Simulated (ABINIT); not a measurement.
An input for ABINIT 10.8.3 (Ca2Ge (Fm-3m)):

```
acell 3*1.0 Angstrom
rprim 
  -0.000000000000 3.593705330000 3.593705330000
  3.593705330000 -0.000000000000 3.593705330000
  3.593705330000 3.593705330000 -0.000000000000
ntypat 2
znucl 20 32
natom 3
typat 1 1 2
xred 
  0.750000000000 0.750000000000 0.750000000000
  0.250000000000 0.250000000000 0.250000000000
  0.000000000000 0.000000000000 0.000000000000
pp_dirpath "pseudos"
pseudos "Ca.upf, Ge.upf"
ecut 28
ngkpt 6 6 6
nshiftk 1
shiftk 0 0 0
kptopt 1
chksymbreak 0
nband 22
occopt 1
tolvrs 1e-10
nstep 60
prtwf 0
optforces 0
optstress 0
indata_prefix "in"
outdata_prefix "out"
tmpdata_prefix "tmp"
```

```sh
OMP_NUM_THREADS=1 mpirun -n 4 abinit run.abi > log
```

How long will it take on 4 MPI ranks of Arm Neoverse V1, shared host, and how much memory?

It took 24 s; on shared hardware allow 12 s to 49 s. Peak host memory was 0.35 GiB.

[Paths, hosts, dates, memory and timing lines, banners, echoed tables and standing remarks are left out of the program output.]

[Logs are printed without paths, hosts, clocks, repeated set-up lines and the standing remarks that a program may print on its own settings, such as how far it seeks lower states.]

[Runs of the session that timed out or met a known fault of the program may be left out.]

[Hosts, paths, dates, database ids (printed as entryN), source tags and the programs' standing remarks are cut or masked in the printed files.]

[G0W0 gaps are taken among the corrected bands and points alone; a level outside them can change the order at an edge.]

[Where the unnamed code stands beside ABINIT at settings called matched, ABINIT's density can come from a denser mesh and the files from another edition; pairs whose starting gaps differed by over 0.03 eV were left out, so agreement reads better than it is.]
